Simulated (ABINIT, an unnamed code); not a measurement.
# Converging GW for Rb3Sb (Fm-3m) in ABINIT

What does each rung of G0W0 on Rb3Sb (Fm-3m) cost, and what does it buy?

Main program and level: ABINIT 10.8.3; LDA and many-body steps on it, plane waves.

## 1. The structure

Symmetry: Fm-3m, No. 225, cubic system. The conventional cell has a = 8.863 Å, b = 8.863 Å, c = 8.863 Å, α = 90.00°, β = 90.00°, γ = 90.00°. Nearest to Rb lie 8 Rb at 3.84 Å. Nearest to Rb lie 4 Sb at 3.84 Å and 4 Rb at 3.84 Å. Sb has 8 Rb at 3.84 Å nearest. Farther neighbours are not listed.

The cell and positions are those that the Materials Project relaxed with its own functionals (PBE, PBE+U or r2SCAN), kept fixed. Spin-orbit coupling is left out unless a step names it.

## 2. Empty states on the mesh, 2×2×2 mesh, 337 bands

This step: ABINIT 10.8.3; DFT, LDA, plane waves, norm-conserving pseudopotentials.

The sums over transitions need many empty states on a uniform mesh; this step solves for them.

File run.abi:

```
acell 3*1.0 Angstrom
rprim 
  -0.000000000000 4.431586290100 4.431586290100
  4.431586290100 -0.000000000000 4.431586290100
  4.431586290100 4.431586290100 -0.000000000000
ntypat 2
znucl 37 51
natom 4
typat 1 1 1 2
xred 
  0.000000000000 -0.000000000000 0.000000000000
  0.750000000000 0.750000000000 0.750000000000
  0.250000000000 0.250000000000 0.250000000000
  0.500000000000 0.500000000000 0.500000000000
pp_dirpath "pseudos"
pseudos "Rb.upf, Sb.upf"
ecut 40
ngkpt 2 2 2
nshiftk 1
shiftk 0 0 0
kptopt 1
chksymbreak 0
iscf -2
irdden 1
istwfk *1
nband 337
nbdbuf 30
tolwfr 1e-09
nstep 60
prtvol 0
indata_prefix "in"
outdata_prefix "out"
tmpdata_prefix "tmp"
```

Command:

```bash
> OMP_NUM_THREADS=1 mpirun -n 3 abinit run.abi > log
```

Numbers of over 12 decimals in the logs are rounded to 6 here.

Output:

```text
.Version 10.8.3 of ABINIT. v10.8.2 released Aug 2026.

 Symmetries : space group Fm -3 m (#225); Bravais cF (face-center cubic)
[... echo of the input left out ...]
== DATASET  1 ==================================================================
-   mpi_nproc: 3, omp_nthreads: 1 (-1 if OMP is not activated)

--- !DatasetInfo
iteration_state: {dtset: 1, }
dimensions: {natom: 4, nkpt: 3, mband: 337, nsppol: 1, nspinor: 1, nspden: 1, mpw: 14211, }
cutoff_energies: {ecut:  40.0, pawecutdg:  -1.0, }
[...]
2.81921    2.81921    2.81936    2.82480    2.82480    2.82480    2.82800    2.82800
   2.82800    2.88182    2.88183    2.88185    2.89290    2.89312    2.92496    2.92585
   2.92615
 prteigrs : prtvol=0 or 1, do not print more k-points.

== END DATASET(S) ==============================================================
================================================================================

 -outvars: echo values of variables after computation  --------
            nband         337
             nkpt           3
          spgroup         225
 [... the other variables as echoed above ...]

 Calculation completed.
```

It took 9 min on 3 MPI ranks of Intel Xeon Platinum 8259CL at 2.50GHz (Skylake/Cascade Lake), shared host; peak memory 0.61 GiB.

Numbers from this step:

| Item | Value |
| --- | --- |
| gap | 0.2743 eV |
| k of the valence top | 0.5, 0.5, 0 |
| k of the conduction bottom | 0, 0, 0 |
| least direct gap | 0.4400 eV |
| k points computed | 3 |
| lowest point of the top converged band, above the valence top | 72.6272 eV |

On this mesh the gap is 0.274 eV.

The density comes from a self-consistent run that is not shown.

## 3. Screening, 2×2×2 mesh, 60 bands, screening to 62.6 eV

The RPA dielectric matrix is built and inverted for each q.

This step: RPA screening on LDA, plane waves, norm-conserving pseudopotentials.

Changes to run.abi since step 2:

```diff
@@ -22,10 +22,11 @@
 chksymbreak 0
-iscf -2
-irdden 1
 istwfk *1
-nband 337
-nbdbuf 30
-tolwfr 1e-09
-nstep 60
-prtvol 0
+occopt 1
+irdwfk 1
+optdriver 3
+nband 60
+ecuteps 2.3
+inclvkb 2
+awtr 1
+symchi 1
 indata_prefix "in"
```

Command:

```bash
> OMP_NUM_THREADS=1 mpirun -n 4 abinit run.abi > log
```

Output:

```text
.Version 10.8.3 of ABINIT. v10.8.2 released Aug 2026.

 Symmetries : space group Fm -3 m (#225); Bravais cF (face-center cubic)
[... echo of the input left out ...]
== DATASET  1 ==================================================================
-   mpi_nproc: 4, omp_nthreads: 1 (-1 if OMP is not activated)

--- !DatasetInfo
iteration_state: {dtset: 1, }
dimensions: {natom: 4, nkpt: 3, mband: 60, nsppol: 1, nspinor: 1, nspden: 1, mpw: 14211, }
cutoff_energies: {ecut:  40.0, pawecutdg:  -1.0, }
electrons: {nelect:   5.00000000E+01, charge:   0.00000000E+00, occopt:   1.00000000E+00, tsmear:   1.00000000E-02, }

 SCREENING: Calculation of the susceptibility and dielectric matrices

 Based on a program developped by R.W. Godby, V. Olevano, G. Onida, and L. Reining.
 Incorporated in ABINIT by V. Olevano, G.-M. Rignanese, and M. Torrent.
.Using double precision arithmetic ; gwpc =  8

[... cell and pseudopotentials left out ...]
--------------------------------------------------------------------------------

 ==== K-mesh for the wavefunctions ====
 Number of points in the irreducible wedge :     3
[... list of points left out ...]
 Together with 48 symmetry operations and time-reversal symmetry
 yields     8 points in the full Brillouin Zone.

 ==== Q-mesh for the screening function ====
 Number of points in the irreducible wedge :     3
[... list of points left out ...]
 Together with 48 symmetry operations and time-reversal symmetry
 yields     8 points in the full Brillouin Zone.

 setmesh: FFT mesh size selected  =    45x   45x   45
          total number of points  =        91125

 vcoul_init : cutoff-mode = AUXILIARY_FUNCTION
 q-points for optical limit:   1
     1)      0.000010    0.000020    0.000030

- screening: taking advantage of time-reversal symmetry
- Maximum band index for partially occupied states nbvw = 25
- Remaining bands to be divided among processors   nbcw = 35
- Number of bands treated by each node ~8

 Number of electrons calculated from density =   50.0000; Expected =   50.0000
 average of density, n =  0.042566
 r_s =    1.7767
 omega_plasma =   19.9016 [eV]

 calculating chi0 at frequencies [eV] :
  1    0.000000E+00    0.000000E+00
  2    0.000000E+00    1.990162E+01

--------------------------------------------------------------------------------
  q-point number  1        q = ( 0.000000, 0.000000, 0.000000) [r.l.u.]
--------------------------------------------------------------------------------
[... chi0 elements left out ...]
 For q-point:  0.000010 0.000020 0.000030
  dielectric constant = 112.8280
  dielectric constant without local fields = 135.8549

  Average fulfillment of the sum rule on Im[epsilon] for q-point    1 :     32.47  [%]
[... wings left out ...]
  q-point number  2        q = ( 0.500000, 0.000000, 0.000000) [r.l.u.]
--------------------------------------------------------------------------------
[... chi0 elements left out ...]
  Average fulfillment of the sum rule on Im[epsilon] for q-point    2 :     41.21  [%]

 [... 1 further q-points ...]
```

Wall time 17 s (4 MPI ranks); peak memory 1.4 GiB; 68 s of CPU time.

Numbers from this step:

- ε∞ with local fields, on this mesh, along the program's q direction: 112.8
- the same without local fields: 135.9
- plasma frequency: 19.90 eV
- plane waves in the screening matrix: 181

Local fields lower ε∞ by 17 %. The value itself is an artefact of the mesh, where one narrow direct gap carries too much weight.

## 4. 60 bands, 62.6 eV

The self-energy is evaluated for the states that the input lists, and the levels follow from it, in one-shot runs by the linearised quasiparticle equation.

This step: G0W0 on LDA, plane waves, norm-conserving pseudopotentials.

Changes to run.abi since step 3:

```diff
@@ -25,8 +25,17 @@
 irdwfk 1
-optdriver 3
+optdriver 4
 nband 60
+gwcalctyp 0
+ecutsigx 40
+symsigma 1
+nkptgw 2
+kptgw 
+  0.5000000000 0.5000000000 0.0000000000
+  0.0000000000 0.0000000000 0.0000000000
+bdgw 
+  24 27
+  23 28
 ecuteps 2.3
-inclvkb 2
-awtr 1
-symchi 1
+irdscr 1
+ppmodel 1
 indata_prefix "in"
```

Output:

```text
.Version 10.8.3 of ABINIT. v10.8.2 released Aug 2026.

 Symmetries : space group Fm -3 m (#225); Bravais cF (face-center cubic)
[... echo of the input left out ...]
== DATASET  1 ==================================================================
-   mpi_nproc: 4, omp_nthreads: 1 (-1 if OMP is not activated)

--- !DatasetInfo
iteration_state: {dtset: 1, }
dimensions: {natom: 4, nkpt: 3, mband: 60, nsppol: 1, nspinor: 1, nspden: 1, mpw: 14211, }
cutoff_energies: {ecut:  40.0, pawecutdg:  -1.0, }
electrons: {nelect:   5.00000000E+01, charge:   0.00000000E+00, occopt:   1.00000000E+00, tsmear:   1.00000000E-02, }

 SIGMA: Calculation of the GW corrections

 Based on a program developped by R.W. Godby, V. Olevano, G. Onida, and L. Reining.
 Incorporated in ABINIT by V. Olevano, G.-M. Rignanese, and M. Torrent.
.Using double precision arithmetic ; gwpc =  8

[... cell and pseudopotentials left out ...]
--------------------------------------------------------------------------------

 ==== K-mesh for the wavefunctions ====
 Number of points in the irreducible wedge :     3
[... list of points left out ...]
 Together with 48 symmetry operations and time-reversal symmetry
 yields     8 points in the full Brillouin Zone.

 ==== Q-mesh for screening function ====
 Number of points in the irreducible wedge :     3
[... list of points left out ...]
 Together with 48 symmetry operations and time-reversal symmetry
 yields     8 points in the full Brillouin Zone.

 vcoul_init : cutoff-mode = AUXILIARY_FUNCTION
 q-points for optical limit:   1
     1)      0.000010    0.000020    0.000030
 setmesh: FFT mesh size selected  =    72x   72x   72
          total number of points  =       373248

 Number of electrons calculated from density =   50.0000; Expected =   50.0000
 average of density, n =  0.042566
 r_s =    1.7767
 omega_plasma =   19.9016 [eV]

 === KS Band Gaps ===
  >>>> For spin  1
   Minimum direct gap =   0.4401 [eV], located at k-point      :   0.0000  0.0000  0.0000
   Fundamental gap    =   0.2743 [eV], Top of valence bands at :   0.5000  0.5000  0.0000
                                       Bottom of conduction at :   0.0000  0.0000  0.0000
 SIGMA fundamental parameters:
 PLASMON POLE MODEL  1
 number of plane-waves for SigmaX                14211
 number of plane-waves for SigmaC and W            181
 number of plane-waves for wavefunctions         14211
 number of bands                                    60
 number of independent spin polarizations            1
 number of spinorial components                      1
 number of k-points in IBZ                           3
 number of q-points in IBZ                           3
 number of symmetry operations                      48
 number of k-points in BZ                            8
 number of q-points in BZ                            8
 number of frequencies for dSigma/dE                 9
 frequency step for dSigma/dE [eV]                0.25
 number of omega for Sigma on real axis              0
 max omega for Sigma on real axis  [eV]           0.00
 zcut for avoiding poles [eV]                     0.10

 EPSILON^-1 parameters (SCR file):
 dimension of the eps^-1 matrix on file            181
 dimension of the eps^-1 matrix used               181
 number of plane-waves for wavefunctions         14211
 number of bands                                    60
 number of q-points in IBZ                           3
 number of frequencies                               2
 number of real frequencies                          1
 number of imag frequencies                          1

 matrix elements of self-energy operator (all in [eV])

 Perturbative Calculation

--- !SelfEnergy_ee
iteration_state: {dtset: 1, }
kpoint     : [   0.500,    0.500,    0.000, ]
spin       : 1
KS_gap     :    1.338
QP_gap     :    1.777
Delta_QP_KS:    0.439
data: !SigmaeeData |
     Band     E0 <VxcDFT>   SigX SigC(E0)      Z dSigC/dE  Sig(E)    E-E0       E
       24   2.139 -10.399 -11.729   1.966   0.780  -0.282  -9.903   0.496   2.635
       25   2.139 -10.399 -11.729   1.966   0.780  -0.282  -9.903   0.496   2.635
       26   3.477  -7.506  -3.439  -2.900   0.801  -0.248  -6.571   0.935   4.412
       27   3.736  -7.428  -3.218  -2.963   0.801  -0.248  -6.429   0.999   4.735

--- !SelfEnergy_ee
iteration_state: {dtset: 1, }
kpoint     : [   0.000,    0.000,    0.000, ]
spin       : 1
KS_gap     :    0.440
QP_gap     :    0.959
Delta_QP_KS:    0.519
data: !SigmaeeData |
     Band     E0 <VxcDFT>   SigX SigC(E0)      Z dSigC/dE  Sig(E)    E-E0       E
       23   1.973 -10.096 -11.368   1.912   0.781  -0.281  -9.596   0.500   2.473
       24   1.973 -10.096 -11.368   1.912   0.781  -0.281  -9.596   0.500   2.473
       25   1.973 -10.096 -11.368   1.912   0.781  -0.281  -9.596   0.500   2.473
       26   2.413  -8.104  -4.066  -2.762   0.799  -0.251  -7.085   1.019   3.432
       27   4.308  -7.531  -3.343  -2.856   0.801  -0.248  -6.464   1.067   5.375
       28   4.308  -7.531  -3.343  -2.856   0.801  -0.248  -6.464   1.067   5.375

== END DATASET(S) ==============================================================
================================================================================

 -outvars: echo values of variables after computation  --------
           etotal      0.0000000000E+00
            nband          60
             nkpt           3
          spgroup         225
 [... the other variables as echoed above ...]

 Calculation completed.
```

It took 12 s on 4 MPI ranks; peak memory 1.8 GiB.

This step gave:

* G0W0 gap on the points computed: 0.7970 eV
* starting gap on the mesh: 0.2743 eV
* k of the valence top: 0.5, 0.5, 0
* k of the conduction bottom: 0, 0, 0
* Z at the valence top: 0.78
* Z at the conduction bottom: 0.799
* least direct G0W0 gap on the computed points: 0.9590 eV

The gap on the mesh goes from 0.27 eV to 0.80 eV, a correction of +0.52 eV.

## 5. Screening, 2×2×2 mesh, 140 bands, screening to 114.3 eV

This step: RPA screening on LDA, plane waves, norm-conserving pseudopotentials.

Changes to run.abi since step 4:

```diff
@@ -25,17 +25,8 @@
 irdwfk 1
-optdriver 4
-nband 60
-gwcalctyp 0
-ecutsigx 40
-symsigma 1
-nkptgw 2
-kptgw 
-  0.5000000000 0.5000000000 0.0000000000
-  0.0000000000 0.0000000000 0.0000000000
-bdgw 
-  24 27
-  23 28
-ecuteps 2.3
-irdscr 1
-ppmodel 1
+optdriver 3
+nband 140
+ecuteps 4.2
+inclvkb 2
+awtr 1
+symchi 1
 indata_prefix "in"
```

Output:

```text
.Version 10.8.3 of ABINIT. v10.8.2 released Aug 2026.

 Symmetries : space group Fm -3 m (#225); Bravais cF (face-center cubic)
[... echo of the input left out ...]
== DATASET  1 ==================================================================
-   mpi_nproc: 4, omp_nthreads: 1 (-1 if OMP is not activated)

--- !DatasetInfo
iteration_state: {dtset: 1, }
dimensions: {natom: 4, nkpt: 3, mband: 140, nsppol: 1, nspinor: 1, nspden: 1, mpw: 14211, }
cutoff_energies: {ecut:  40.0, pawecutdg:  -1.0, }
electrons: {nelect:   5.00000000E+01, charge:   0.00000000E+00, occopt:   1.00000000E+00, tsmear:   1.00000000E-02, }

 SCREENING: Calculation of the susceptibility and dielectric matrices

 Based on a program developped by R.W. Godby, V. Olevano, G. Onida, and L. Reining.
 Incorporated in ABINIT by V. Olevano, G.-M. Rignanese, and M. Torrent.
.Using double precision arithmetic ; gwpc =  8

[... cell and pseudopotentials left out ...]
--------------------------------------------------------------------------------

 ==== K-mesh for the wavefunctions ====
 Number of points in the irreducible wedge :     3
[... list of points left out ...]
 Together with 48 symmetry operations and time-reversal symmetry
 yields     8 points in the full Brillouin Zone.

 ==== Q-mesh for the screening function ====
 Number of points in the irreducible wedge :     3
[... list of points left out ...]
 Together with 48 symmetry operations and time-reversal symmetry
 yields     8 points in the full Brillouin Zone.

 setmesh: FFT mesh size selected  =    45x   45x   45
          total number of points  =        91125

 vcoul_init : cutoff-mode = AUXILIARY_FUNCTION
 q-points for optical limit:   1
     1)      0.000010    0.000020    0.000030

- screening: taking advantage of time-reversal symmetry
- Maximum band index for partially occupied states nbvw = 25
- Remaining bands to be divided among processors   nbcw = 115
- Number of bands treated by each node ~28

 Number of electrons calculated from density =   50.0000; Expected =   50.0000
 average of density, n =  0.042566
 r_s =    1.7767
 omega_plasma =   19.9016 [eV]

 calculating chi0 at frequencies [eV] :
  1    0.000000E+00    0.000000E+00
  2    0.000000E+00    1.990162E+01

--------------------------------------------------------------------------------
  q-point number  1        q = ( 0.000000, 0.000000, 0.000000) [r.l.u.]
--------------------------------------------------------------------------------
[... chi0 elements left out ...]
 For q-point:  0.000010 0.000020 0.000030
  dielectric constant = 114.2842
  dielectric constant without local fields = 135.8946

  Average fulfillment of the sum rule on Im[epsilon] for q-point    1 :     56.62  [%]
[... wings left out ...]
  q-point number  2        q = ( 0.500000, 0.000000, 0.000000) [r.l.u.]
--------------------------------------------------------------------------------
[... chi0 elements left out ...]
  Average fulfillment of the sum rule on Im[epsilon] for q-point    2 :     61.70  [%]

 [... 1 further q-points ...]
```

It took 49 s on 4 MPI ranks; peak memory 1.8 GiB.

This step gave:

```
ε∞ with local fields, on this mesh, along the program's q direction : 114.3
the same without local fields                                       : 135.9
plasma frequency                                                    : 19.90 eV
plane waves in the screening matrix                                 : 531
```

(Continued in part 2 of 2.)

[Paths, hosts, dates, memory and timing lines, banners, echoed tables and standing remarks are left out of the program output.]

[Logs are printed without paths, hosts, clocks, repeated set-up lines and the standing remarks that a program may print on its own settings, such as how far it seeks lower states.]

[Runs of the session that timed out or met a known fault of the program may be left out.]

[Hosts, paths, dates, database ids (printed as entryN), source tags and the programs' standing remarks are cut or masked in the printed files.]

[G0W0 gaps are taken among the corrected bands and points alone; a level outside them can change the order at an edge.]

[Where the unnamed code stands beside ABINIT at settings called matched, ABINIT's density can come from a denser mesh and the files from another edition; pairs whose starting gaps differed by over 0.03 eV were left out, so agreement reads better than it is.]
